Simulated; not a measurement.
# AlN (P6_3mc): Sb_N, q = +1

How does the lattice of AlN (P6_3mc) respond to Sb_N at charge +1, and which states lie at the filling edge? The model is a cell of 72 host atoms with 1 N taken out and 1 Sb put in.

Calculated with an electronic-structure code; plane-wave PAW DFT, r2SCAN; relaxation and single points of a defect supercell at fixed charge in a uniform background.

**1. The structure**

The cell holds 72 atoms: 36 Al, 35 N and 1 Sb. Cell: a = 9.320 Å, b = 9.320 Å, c = 9.956 Å, α = 90.0°, β = 90.0°, γ = 120.0°. It derives from AlN (space group P6_3mc). Nearest the centre at fractional (0.556, 0.444, 0.440): Sb35 at 0.00 Å, Al26 at 1.89 Å, Al58 at 1.89 Å, Al34 at 1.89 Å, Al33 at 1.90 Å, N28 at 3.07 Å, N32 at 3.07 Å, N60 at 3.07 Å. The cell carries charge +1.

Structure file:

```xyz
72
Lattice="9.3196 0.0000 0.0000 -4.6598 8.0710 0.0000 0.0000 0.0000 9.9565" Properties=species:S:1:pos:R:3 pbc="T T T"
Al    1.5533    0.8968    2.4852
Al    0.0000    1.7936    4.9743
N     1.5533    0.8968    4.3848
N     0.0000    1.7936    1.8957
Al    1.5533    0.8968    7.4634
Al    0.0000    1.7936    9.9525
N     1.5533    0.8968    9.3631
N     0.0000    1.7936    6.8739
Al    0.0000    3.5871    2.4852
Al   -1.5533    4.4839    4.9743
N     0.0000    3.5871    4.3848
N    -1.5533    4.4839    1.8957
Al    0.0000    3.5871    7.4634
Al   -1.5533    4.4839    9.9525
N     0.0000    3.5871    9.3631
N    -1.5533    4.4839    6.8739
Al   -1.5533    6.2774    2.4852
Al   -3.1065    7.1742    4.9743
N    -1.5533    6.2774    4.3848
N    -3.1065    7.1742    1.8957
Al   -1.5533    6.2774    7.4634
Al   -3.1065    7.1742    9.9525
N    -1.5533    6.2774    9.3631
N    -3.1065    7.1742    6.8739
Al    4.6598    0.8968    2.4852
Al    3.1065    1.7936    4.9743
N     4.6598    0.8968    4.3848
N     3.1065    1.7936    1.8957
Al    4.6598    0.8968    7.4634
Al    3.1065    1.7936    9.9525
N     4.6598    0.8968    9.3631
N     3.1065    1.7936    6.8739
Al    3.1065    3.5871    2.4852
Al    1.5533    4.4839    4.9743
Sb    3.1065    3.5871    4.3848
N     1.5533    4.4839    1.8957
Al    3.1065    3.5871    7.4634
Al    1.5533    4.4839    9.9525
N     3.1065    3.5871    9.3631
N     1.5533    4.4839    6.8739
Al    1.5533    6.2774    2.4852
Al    0.0000    7.1742    4.9743
N     1.5533    6.2774    4.3848
N     0.0000    7.1742    1.8957
Al    1.5533    6.2774    7.4634
Al    0.0000    7.1742    9.9525
N     1.5533    6.2774    9.3631
N     0.0000    7.1742    6.8739
Al    7.7663    0.8968    2.4852
Al    6.2130    1.7936    4.9743
N     7.7663    0.8968    4.3848
N     6.2130    1.7936    1.8957
Al    7.7663    0.8968    7.4634
Al    6.2130    1.7936    9.9525
N     7.7663    0.8968    9.3631
N     6.2130    1.7936    6.8739
Al    6.2130    3.5871    2.4852
Al    4.6598    4.4839    4.9743
N     6.2130    3.5871    4.3848
N     4.6598    4.4839    1.8957
Al    6.2130    3.5871    7.4634
Al    4.6598    4.4839    9.9525
N     6.2130    3.5871    9.3631
N     4.6598    4.4839    6.8739
Al    4.6598    6.2774    2.4852
Al    3.1065    7.1742    4.9743
N     4.6598    6.2774    4.3848
N     3.1065    7.1742    1.8957
Al    4.6598    6.2774    7.4634
Al    3.1065    7.1742    9.9525
N     4.6598    6.2774    9.3631
N     3.1065    7.1742    6.8739
```

Screening for the image-charge correction: ε∞ = (4.49, 4.49, 4.72), ε0 = (8.15, 8.15, 9.65), computed on the host (DFPT, PBEsol, on the r2SCAN cell), and a cell off the functional's own equilibrium shifts the ionic part.

The cell's shortest repeat is 9.3 Å.

The total moment is held at 1 μB.

**2. Relaxation, r2SCAN**

Each atom starts 0.05 Å or so off its site in a random direction: a symmetric start keeps its symmetry, and would miss off-centre moves and Jahn–Teller distortions. Forces are taken at one point at (¼, ¼, ¼). The cell holds 1 electron fewer than the neutral one, with a uniform background that keeps it neutral on the whole. The electron count is odd, so at least one spin is unpaired; this run locks the moment at 1 μB.

Contents of qp1_M1.relax/input.yaml:

```yaml
crystal:
  lattice:
    - [3.10652185, 3.0e-08, 0.0]
    - [-1.55326095, 2.69032682, 0.0]
    - [0.0, 0.0, 4.97823886]
  atoms:
    - { symbol: Al, position: [0.66666667, 0.33333333, 0.49920333] }
    - { symbol: Al, position: [0.33333333, 0.66666667, 0.99920333] }
    - { symbol: "N", position: [0.66666667, 0.33333333, 0.88079667] }
    - { symbol: "N", position: [0.33333333, 0.66666667, 0.38079667] }
  supercell: [3, 3, 2]
  defects: [{ substitution: { at: 34, symbol: Sb } }]
total_charge: 1
basis:
  ecutwfc: 500
  xc_grid: 2
hamiltonian:
  xc: r2scan
  pseudopotentials: { kind: paw, paw: { folder: soft_1 } }
kpoints:
  mp_grid: { grid: [1, 1, 1], shift: [0.25, 0.25, 0.25] }
magnetization:
  spin_polarized: true
  initial_magnetization: 1
  spin_locking: { lock_magnetization: hard }
scf:
  occupations: { method: fixed }
  max_iter: 60
output:
  forces: true
  charged_corrections: { epsilon: [4.49, 4.49, 4.72], static_epsilon: [8.15, 8.15, 9.65] }
relax:
  f_tol: 0.02
  max_steps: 80
  random_displacement: { amplitude: 0.05, seed: 8187 }
checkpoint:
  write: "../qp1_M1.relax.run"
  compress: false
  write_wavefunctions: true
  write_every: 100000
```

Launch:

```console
> dft run input.yaml --threads 4 --pin off --max-ram 7536MiB --backend cpu --events-out ev --progress --plain --runs-dir out
```

Numbers of over 12 decimals in the logs are rounded to 6 here.

Log:

```text
[... repeated set-up lines and file paths are left out, and long positions are rounded to six places ...]
Warning: This run holds its total moment fixed (magnetization.spin_locking.lock_magnetization: hard) and mixes its density by anderson or broyden (scf.mixing.algorithm, typed or taken by auto). [...]
Engine: dft, aarch64-unknown-linux-gnu
Pseudopotentials: kind: paw
Pseudopotential: Al, paw, valence charge 3, recommended cutoff 500 eV (meta_gga), soft_1/Al.paw
Pseudopotential: N, paw, valence charge 5, recommended cutoff 500 eV (meta_gga), soft_1/N.paw
Pseudopotential: Sb, paw, valence charge 15, recommended cutoff 500 eV (meta_gga), soft_1/Sb.paw
Functional definition: r2SCAN
  parameter k0 = 0.174
  parameter k1 = 0.065
  parameter a1 = 4.9479
  exchange = r2scan_x(k0 = k0, k1 = k1, a1 = a1)
  correlation = r2scan_c
Crystal: 72 atoms, lattice volume = 748.907 Å³
Basis set: ecut = 500 eV, 18913 PW (Γ), exchange–correlation on 144×144×150 points (8 copies of the dense FFT grid, shifted against one another)
Bands: 221, of which v1, the nominal top of the filled ones, is band 149 counted from 1 (148 counted from 0)
Symmetry: 1 space group operations
k-points: 1
Non-local potential: Al, projectors of the file, l = 0: 2, l = 1: 2, l = 2: 1
Non-local potential: N, projectors of the file, l = 0: 2, l = 1: 2, l = 2: 1
Non-local potential: Sb, projectors of the file, l = 0: 2, l = 1: 2, l = 2: 2, l = 3: 1
PAW form: soft (Blöchl's): semilocal exchange-correlation on the pseudo side does not see the compensation charge
PAW frozen core: Al, regenerated for the run's functional (the file was generated under x = pbe(κ = 0.804, μ = 0.219515), c = pbe(β = 0.066725))
PAW frozen core: N, regenerated for the run's functional (the file was generated under x = pbe(κ = 0.804, μ = 0.219515), c = pbe(β = 0.066725))
PAW frozen core: Sb, regenerated for the run's functional (the file was generated under x = pbe(κ = 0.804, μ = 0.219515), c = pbe(β = 0.066725))
PAW one-centre angular grid: Al, 302 points (default); XC on 160 Gauss nodes
PAW one-centre angular grid: N, 302 points (default); XC on 160 Gauss nodes
PAW one-centre angular grid: Sb, 590 points (default); XC on 160 Gauss nodes
Initial density: superposition of atomic densities (chi_scale 0.1, normalization cell, long waves kept (reshape's long-wave potential 0.35 eV rms))
Starting moments: Σ|m| = 1 μB on 72 of 72 sites
Initial wavefunctions: pseudopotential atomic-orbital guess
Functional: x = r2scan, c = r2scan; τ floored in thin density (d = 2e-4 eV/Å³)
SCF iter   1: F=—  HF=-39558.032423 eV  |F-HF|=—  |Δ(HF+E_count)|=         —  Δρ=6.75e-2 (↑6.75e-2 ↓6.65e-2)  dr2=1.67e2  dr2_τ=4.72e0  dr2_m=7.22e-2  M=1.000 μB ∫|m|=1.002 μB  β_m=1.20  ethr=3.10e-3  ⟨swp⟩=5.0  Hψ=1436  notcnv=0  defer=140
preconditioner: auto → Resta (q_TF=auto, 2.339 Å⁻¹)  ε∞=3.3  [insulator: Δε(μ)=0.065 eV  Ē_g=15.096 eV  n_scr=162 (ndim 8)  ℏωp=23.0 eV  f_vac=0.000  ε∞_Penn≈3.3]
spin=Collinear: Resta preconditioning applied to the charge; magnetization (m = ρ↑ − ρ↓) channel mixes plain (no charge-response kernel on spin).
SCF iter   2: F=—  HF=-39525.190811 eV  |F-HF|=—  |Δ(HF+E_count)|=    3.28e1  Δρ=3.50e-2 (↑3.50e-2 ↓3.48e-2)  dr2=4.66e1  dr2_τ=3.75e-1  dr2_m=7.12e-3  M=1.000 μB ∫|m|=1.146 μB  β_m=1.20  ethr=3.10e-3  ⟨swp⟩=3.0  Hψ=761  notcnv=0  defer=140  κ⁻¹=1.0e0(r=1)
SCF iter   3: F=—  HF=-39520.468500 eV  |F-HF|=—  |Δ(HF+E_count)|=    4.72e0  Δρ=1.78e-2 (↑1.76e-2 ↓1.78e-2)  dr2=6.54e0  dr2_τ=6.12e-2  dr2_m=1.79e-2  M=1.000 μB ∫|m|=1.222 μB  β_m=1.20  ethr=3.10e-3  ⟨swp⟩=3.0  Hψ=842  notcnv=0  defer=140  κ⁻¹=6.5e-2(r=2)
SCF iter   4: F=—  HF=-39520.983717 eV  |F-HF|=—  |Δ(HF+E_count)|=   5.15e-1  Δρ=1.17e-2 (↑1.16e-2 ↓1.17e-2)  dr2=2.15e0  dr2_τ=3.07e-2  dr2_m=8.99e-3  M=1.000 μB ∫|m|=1.191 μB  β_m=1.20  ethr=2.20e-3  ⟨swp⟩=3.0  Hψ=505  notcnv=0  defer=138  κ⁻¹=1.1e-2(r=3)
SCF iter   5: F=—  HF=-39521.102089 eV  |F-HF|=—  |Δ(HF+E_count)|=   1.18e-1  Δρ=4.08e-3 (↑4.08e-3 ↓3.87e-3)  dr2=3.07e-1  dr2_τ=4.89e-3  dr2_m=4.58e-3  M=1.000 μB ∫|m|=1.188 μB  β_m=1.20  ethr=7.24e-4  ⟨swp⟩=2.5  Hψ=502  notcnv=0  defer=141  κ⁻¹=2.3e-3(r=4)
SCF iter   6: F=—  HF=-39521.141449 eV  |F-HF|=—  |Δ(HF+E_count)|=   3.94e-2  Δρ=1.51e-3 (↑1.33e-3 ↓1.51e-3)  dr2=4.20e-2  dr2_τ=7.07e-4  dr2_m=1.32e-3  M=1.000 μB ∫|m|=1.171 μB  β_m=1.20  ethr=1.03e-4  ⟨swp⟩=3.0  Hψ=572  notcnv=0  defer=141  κ⁻¹=6.6e-4(r=5)
SCF iter   7: F=—  HF=-39521.150238 eV  |F-HF|=—  |Δ(HF+E_count)|=   8.79e-3  Δρ=6.82e-4 (↑6.20e-4 ↓6.82e-4)  dr2=8.60e-3  dr2_τ=1.40e-4  dr2_m=2.13e-4  M=1.000 μB ∫|m|=1.160 μB  β_m=1.20  ethr=1.42e-5  ⟨swp⟩=2.5  Hψ=555  notcnv=0  defer=141  κ⁻¹=1.2e-4(r=6)
SCF iter   8: F=—  HF=-39521.151065 eV  |F-HF|=—  |Δ(HF+E_count)|=   8.27e-4  Δρ=3.69e-4 (↑3.69e-4 ↓3.67e-4)  dr2=2.05e-3  dr2_τ=4.13e-5  dr2_m=4.24e-5  M=1.000 μB ∫|m|=1.159 μB  β_m=1.20  ethr=2.90e-6  ⟨swp⟩=2.0  Hψ=682  notcnv=0  defer=141  κ⁻¹=2.2e-5(r=7)
SCF iter   9: F=—  HF=-39521.151466 eV  |F-HF|=—  |Δ(HF+E_count)|=   4.01e-4  Δρ=2.29e-4 (↑2.23e-4 ↓2.29e-4)  dr2=8.61e-4  dr2_τ=1.40e-5  dr2_m=8.15e-6  M=1.000 μB ∫|m|=1.159 μB  β_m=1.20  ethr=6.92e-7  ⟨swp⟩=2.0  Hψ=423  notcnv=0  defer=141  κ⁻¹=3.6e-6(r=8)
SCF iter  10: F=—  HF=-39521.151666 eV  |F-HF|=—  |Δ(HF+E_count)|=   2.00e-4  Δρ=7.80e-5 (↑6.60e-5 ↓7.80e-5)  dr2=1.23e-4  dr2_τ=1.90e-6  dr2_m=5.51e-6  M=1.000 μB ∫|m|=1.159 μB  β_m=1.20  ethr=2.90e-7  ⟨swp⟩=2.0  Hψ=566  notcnv=0  defer=141  κ⁻¹=2.6e-6(r=8)
SCF iter  11: F=—  HF=-39521.151696 eV  |F-HF|=—  |Δ(HF+E_count)|=   3.05e-5  Δρ=3.39e-5 (↑2.76e-5 ↓3.39e-5)  dr2=2.98e-5  dr2_τ=3.43e-7  dr2_m=9.33e-7  M=1.000 μB ∫|m|=1.159 μB  β_m=1.20  ethr=4.15e-8  ⟨swp⟩=2.5  Hψ=566  notcnv=0  defer=141  κ⁻¹=6.2e-6(r=8)
SCF iter  12: F=—  HF=-39521.151694 eV  |F-HF|=—  |Δ(HF+E_count)|=   1.85e-6  Δρ=1.60e-5 (↑1.46e-5 ↓1.60e-5)  dr2=4.65e-6  dr2_τ=9.43e-8  dr2_m=9.57e-8  M=1.000 μB ∫|m|=1.159 μB  β_m=1.20  ethr=3.37e-9  ⟨swp⟩=4.0  Hψ=1261  notcnv=0  κ⁻¹=3.3e-6(r=8)
SCF iter  13: F=—  HF=-39521.151693 eV  |F-HF|=—  |Δ(HF+E_count)|=   1.40e-6  Δρ=9.57e-6 (↑8.32e-6 ↓9.57e-6)  dr2=1.30e-6  dr2_τ=3.20e-8  dr2_m=4.33e-8  M=1.000 μB ∫|m|=1.159 μB  β_m=1.20  ethr=1.57e-9  ⟨swp⟩=3.5  Hψ=1045  notcnv=0  κ⁻¹=2.7e-6(r=8)
SCF iter  14: F=-39521.151693 eV  HF=-39521.151693 eV  |F-HF|=3.14e-8  |Δ(HF+E_count)|=   2.61e-7  Δρ=4.21e-6 (↑4.16e-6 ↓4.21e-6)  dr2=2.36e-7  dr2_τ=7.31e-9  dr2_m=6.28e-9  M=1.000 μB ∫|m|=1.159 μB  ethr=4.39e-10  ⟨swp⟩=3.0  Hψ=926  notcnv=0
SCF 1 converged in 14 iterations: F = -39521.151693 eV  dr2 = 2.36e-7
[...]
SCF iter   4: F=—  HF=-39539.933780 eV  |F-HF|=—  |Δ(HF+E_count)|=   4.96e-4  Δρ=2.00e-5 (↑2.00e-5 ↓1.48e-5)  dr2=7.87e-6  dr2_τ=4.60e-8  dr2_m=3.24e-7  M=1.000 μB ∫|m|=1.188 μB  β_m=1.20  ethr=1.78e-8  ⟨swp⟩=2.5  Hψ=612  notcnv=0  defer=128  κ⁻¹=2.4e-2(r=3)
SCF iter   5: F=—  HF=-39539.933783 eV  |F-HF|=—  |Δ(HF+E_count)|=   2.39e-6  Δρ=9.07e-6 (↑6.04e-6 ↓9.07e-6)  dr2=1.75e-6  dr2_τ=1.05e-8  dr2_m=9.10e-8  M=1.000 μB ∫|m|=1.188 μB  β_m=1.20  ethr=2.65e-9  ⟨swp⟩=3.0  Hψ=720  notcnv=0  defer=128  κ⁻¹=1.2e-3(r=4)
SCF iter   6: F=—  HF=-39539.933783 eV  |F-HF|=—  |Δ(HF+E_count)|=   3.01e-7  Δρ=5.32e-6 (↑4.32e-6 ↓5.32e-6)  dr2=6.83e-7  dr2_τ=3.47e-9  dr2_m=1.68e-8  M=1.000 μB ∫|m|=1.188 μB  β_m=1.20  ethr=5.88e-10  ⟨swp⟩=2.5  Hψ=720  notcnv=0  defer=128  κ⁻¹=8.2e-4(r=5)
SCF iter   7: F=—  HF=-39539.933783 eV  |F-HF|=—  |Δ(HF+E_count)|=   4.91e-8  Δρ=2.10e-6 (↑2.10e-6 ↓2.07e-6)  dr2=9.97e-8  dr2_τ=8.81e-10  dr2_m=2.48e-9  M=1.000 μB ∫|m|=1.188 μB  β_m=1.20  ethr=3.37e-11  ⟨swp⟩=3.0  Hψ=1635  notcnv=0  κ⁻¹=3.1e-4(r=6)
SCF iter   8: F=—  HF=-39539.933783 eV  |F-HF|=—  |Δ(HF+E_count)|=   2.99e-8  Δρ=9.65e-7 (↑9.02e-7 ↓9.65e-7)  dr2=1.92e-8  dr2_τ=1.43e-10  dr2_m=4.95e-10  M=1.000 μB ∫|m|=1.188 μB  β_m=1.20  ethr=3.36e-11  ⟨swp⟩=4.0  Hψ=1261  notcnv=0  κ⁻¹=4.2e-5(r=7)
SCF iter   9: F=-39539.933783 eV  HF=-39539.933783 eV  |F-HF|=7.79e-10  |Δ(HF+E_count)|=   5.55e-9  Δρ=4.47e-7 (↑4.03e-7 ↓4.47e-7)  dr2=4.25e-9  dr2_τ=4.06e-11  dr2_m=8.50e-11  M=1.000 μB ∫|m|=1.188 μB  ethr=6.48e-12  ⟨swp⟩=4.0  Hψ=1154  notcnv=0
SCF 10 converged in 9 iterations: F = -39539.933783 eV  dr2 = 4.25e-9
relax step  10: F+E_penalty+E_count = -39539.93378313 eV  Δ(F+E_penalty+E_count) = -2.283e-4 eV  max|allowed force component| = 1.514e-2 eV/Å  Δτ_max = 0.0026 Å  (9 SCF iters, accepted)
NSCF: frozen V_eff on 1 k-points
the band table was solved once a step of the walk had ended and its energy, with any forces and stress, was formed, with the checks that follow a solve (2385 applications of the Hamiltonian). They found nothing against the state; [...]
iter 1 solved again at ethr=1.44e-12 eV; its pass at ethr=3.10e-3 eV (dr2=4.27e-9 eV) is discarded
SCF iter   1: F=—  HF=-39539.933783 eV  |F-HF|=—  |Δ(HF+E_count)|=         —  Δρ=4.47e-7 (↑4.03e-7 ↓4.47e-7)  dr2=4.25e-9  dr2_τ=4.06e-11  dr2_m=8.52e-11  M=1.000 μB ∫|m|=1.188 μB  β_m=1.20  ethr=1.44e-12  ⟨swp⟩=3.0  Hψ=1532  notcnv=0
SCF iter   2: F=-39539.933783 eV  HF=-39539.933783 eV  |F-HF|=5.60e-10  |Δ(HF+E_count)|=  9.39e-10  Δρ=3.25e-7 (↑2.93e-7 ↓3.25e-7)  dr2=2.48e-9  dr2_τ=1.66e-11  dr2_m=1.91e-11  M=1.000 μB ∫|m|=1.188 μB  ethr=1.43e-12  ⟨swp⟩=3.0  Hψ=749  notcnv=0
SCF 11 converged in 2 iterations: F = -39539.933783 eV  dr2 = 2.48e-9
NSCF: frozen V_eff on 1 k-points
the band table was solved once a step of the walk had ended and its energy, with any forces and stress, was formed, with the checks that follow a solve (1578 applications of the Hamiltonian). They found nothing against the state; [...]
SCF converged after 2 iterations
Stability not checked: this state was not tested for a lower state beside it, because the mixer in use, unlike msr1, does not test its closes by its own steps (another_mixer; see scf.mixing.algorithm and scf.lower_state_search)
Magnetization: 1.0000 μB (149.0000 up, 148.0000 down)
Absolute magnetization: 1.1913 μB (∫|ρ↑−ρ↓|, with the PAW one-centre terms)
Spin contamination: 0.0059 ħ² per cell (⟨S²⟩ above its minimum at these occupations)
Per-site moments (μB) at R_I (Å): [(5.060908644563598e-5, 0.777123), (-0.000171401, 0.777389), (-0.00191364, 0.754244), [... 69 left out ...]
Free energy (F): -39539.933783 eV
Harris-Foulkes:  -39539.933783 eV  (|F-HF|=5.60e-10)
Internal energy: -39539.933783 eV  (E = F + TS)
E sigma→0 (E₀):  -39539.933783 eV
Fermi energy:    8.678068 (↑ 8.528444, ↓ 8.678068) eV
--- Per-component energies (eV) ---
  E_band       = 327.947001
  E_kinetic    = 5732.062034
  E_local      = -9028.080983  (includes V_loc(G=0)·N_el)
  E_nonlocal   = 1933.832164
  E_hartree    = 3481.506129
  E_xc         = -3499.996703
  E_vxc        = -4257.532982  (∫ρ·V_xc dr)
  E_paw        = -26221.660132  (= ΣΔE_a)
  E_vpaw       = -1242.256775  (= ΣTr[D̂ρ^β])
  E_aug_tail   = 0.000317  (compensation charges beyond the density's cutoff)
  E_vtau       = 226.910986  (kinetic-family band-sum trace: ∫τ·v_τ [+ j·A + Jᵃ·Aᵃ] dr)
  E_ewald      = -11934.904006
  E_core_change = -2.692603  (= ΣΔE_core)
  E_smearing   = -0.000000  (= −TS)
  E_closure    = -0.000000  (closes the sum)
  E_deformation_potential = 17.700597  (in the stress; not in F)
  Σ components = -39539.933783   (vs F -39539.933783, Δ=0.00e0)
--- Forces (eV/Å), atoms counted from 1 ---
  atom   1  Al     0.00120858     0.00366394    -0.00115977
  atom   2  Al    -0.00019990    -0.00201289     0.00077337
  [... 23 atoms left out ...]
  atom  26  Al    -0.00297845     0.00178022     0.01195859
  [... 1 atom left out ...]
  atom  28  N      0.00318328    -0.00446769    -0.00631518
  [... 3 atoms left out ...]
  atom  32  N      0.00065977    -0.00137167     0.00083289
  atom  33  Al    -0.00881308     0.00509858     0.01554099
  atom  34  Al    -0.01143785     0.00620015     0.00815595
  atom  35  Sb     0.00442049    -0.00045423    -0.00494209
  [... 4 atoms left out ...]
  atom  40  N      0.00436024    -0.00183502    -0.00193420
  [... 17 atoms left out ...]
  atom  58  Al    -0.00459966     0.00029931     0.01070921
  [... 1 atom left out ...]
  atom  60  N      0.00549198    -0.00079924    -0.00468254
  [... 3 atoms left out ...]
  atom  64  N      0.00175003     0.00109026     0.00074420
  [... 8 atoms left out ...]
  max |Σ_I F_I| component: 2.79e-2 eV/Å
--- Charged-cell corrections in eV (Makov–Payne, q = +1.000 e, ε = [8.150, 8.150, 9.650]) ---
  F (periodic)     = -39539.933783  (uncorrected; the corrections below are reported, never added to it)
  E_corr1          = +0.262777  (monopole, q²α_M/2ε̄L, of the cell on which ε is isotropic)
  F Makov-Payne    = -39539.671006  (F + E_corr1; no measured alignment; for a localised charge, not one spread in a band: unchecked)
  no potential alignment in this run, which stands beside a crystal: run the host's input off dft write-host-input, and read the two finished runs by dft place-levels (neither reads a slab, a wire or a sheet, whose cell leaves a vacuum)
--- Band table (eV) ---
  k-point 0 ↑: bands = ["-19.4511", "-19.4172", "-19.4122", "-19.1940", [... 213 left out ...] "18.2283", "18.3043", "18.4235", "18.4825"]
  k-point 0 ↓: bands = ["-19.3353", "-19.3175", "-19.3033", "-19.1806", [... 213 left out ...] "18.2466", "18.3268", "18.4636", "18.5142"]
--- Relaxed structure (10 steps of the walk, 9 accepted, 0 SCFs on fresh bases) ---
  F+E_penalty+E_count = -39539.93378313 eV   max|allowed force component| = 1.514e-2 eV/Å
  atoms:
    - { symbol: Al, position: [0.223687, 0.110326, 0.248007] }
    - { symbol: Al, position: [0.109341, 0.221086, 0.499582] }
    [... 23 atoms left out ...]
    - { symbol: Al, position: [0.416106, 0.177363, 0.517964] }
    [... 1 atom left out ...]
    - { symbol: N, position: [0.437935, 0.207948, 0.172534] }
    [... 3 atoms left out ...]
    - { symbol: N, position: [0.440407, 0.215130, 0.702729] }
    - { symbol: Al, position: [0.558806, 0.440519, 0.171994] }
    - { symbol: Al, position: [0.421837, 0.577390, 0.524410] }
    - { symbol: Sb, position: [0.554917, 0.444461, 0.416205] }
    [... 4 atoms left out ...]
    - { symbol: N, position: [0.440589, 0.558601, 0.707088] }
    [... 17 atoms left out ...]
    - { symbol: Al, position: [0.821990, 0.583189, 0.517951] }
    [... 1 atom left out ...]
    - { symbol: N, position: [0.791365, 0.561333, 0.172512] }
    [... 3 atoms left out ...]
    - { symbol: N, position: [0.784204, 0.558934, 0.702757] }
    [... 8 atoms left out ...]
```

The job ended after 5.5 min (4 threads of Arm Neoverse V2, shared host; peak memory 2.7 GiB).

Relaxation path:

```csv
step,energy less that of the first step (eV),largest force component (eV/Å)
1,0.0000,23.3842
2,-11.6592,10.1303
3,-17.2424,3.4590
4,-18.4766,1.0955
5,-18.6914,0.4475
6,-18.2601,1.3225
7,-18.7745,0.1389
8,-18.7803,0.0778
9,-18.7819,0.0239
10,-18.7821,0.0151
```

Relaxation step 6 was tried and not accepted.

The atoms that moved most (Å, from the sites as typed, ahead of the random displacement, the mean shift of all atoms taken out):

| atom | dx | dy | dz | length |
| --- | --- | --- | --- | --- |
| Al33 | 0.049 | -0.028 | -0.769 | 0.771 |
| Al34 | -0.312 | 0.180 | 0.251 | 0.439 |
| Al58 | 0.284 | 0.226 | 0.187 | 0.408 |
| Al26 | -0.055 | -0.359 | 0.187 | 0.408 |
| Sb35 | -0.006 | 0.004 | -0.237 | 0.237 |
| N60 | 0.100 | 0.050 | -0.174 | 0.207 |
| N28 | 0.006 | -0.112 | -0.174 | 0.207 |
| N40 | -0.050 | 0.028 | 0.170 | 0.179 |

The largest force component ends at 0.0151 eV/Å, within the tolerance of 0.02 eV/Å. The energy fell by 18.78 eV, counted from the randomly displaced start.

Neighbours of Sb35 at the end:

```
atom  distance (Å)
Al58         2.382
Al26         2.382
Al34         2.402
Al33         2.432
 N36         2.992
 N60         3.087
 N28         3.087
 N27         3.144
 N59         3.144
 N43         3.152
 N11         3.153
 N67         3.198
  N3         3.198
```

[end of part 1 of 2]

[Logs are printed without paths, hosts, clocks, repeated set-up lines and the standing remarks that a program may print on its own settings, such as how far it seeks lower states.]

[Hosts, paths, dates, database ids (printed as entryN), source tags and the programs' standing remarks are cut or masked in the printed files.]

[A defect's name tells the site on which it was built; relaxed atoms can leave that site.]

[For some hosts the program warned that the k-mesh of the response run may be too coarse for force constants and the static dielectric constant; such warnings are not shown here.]
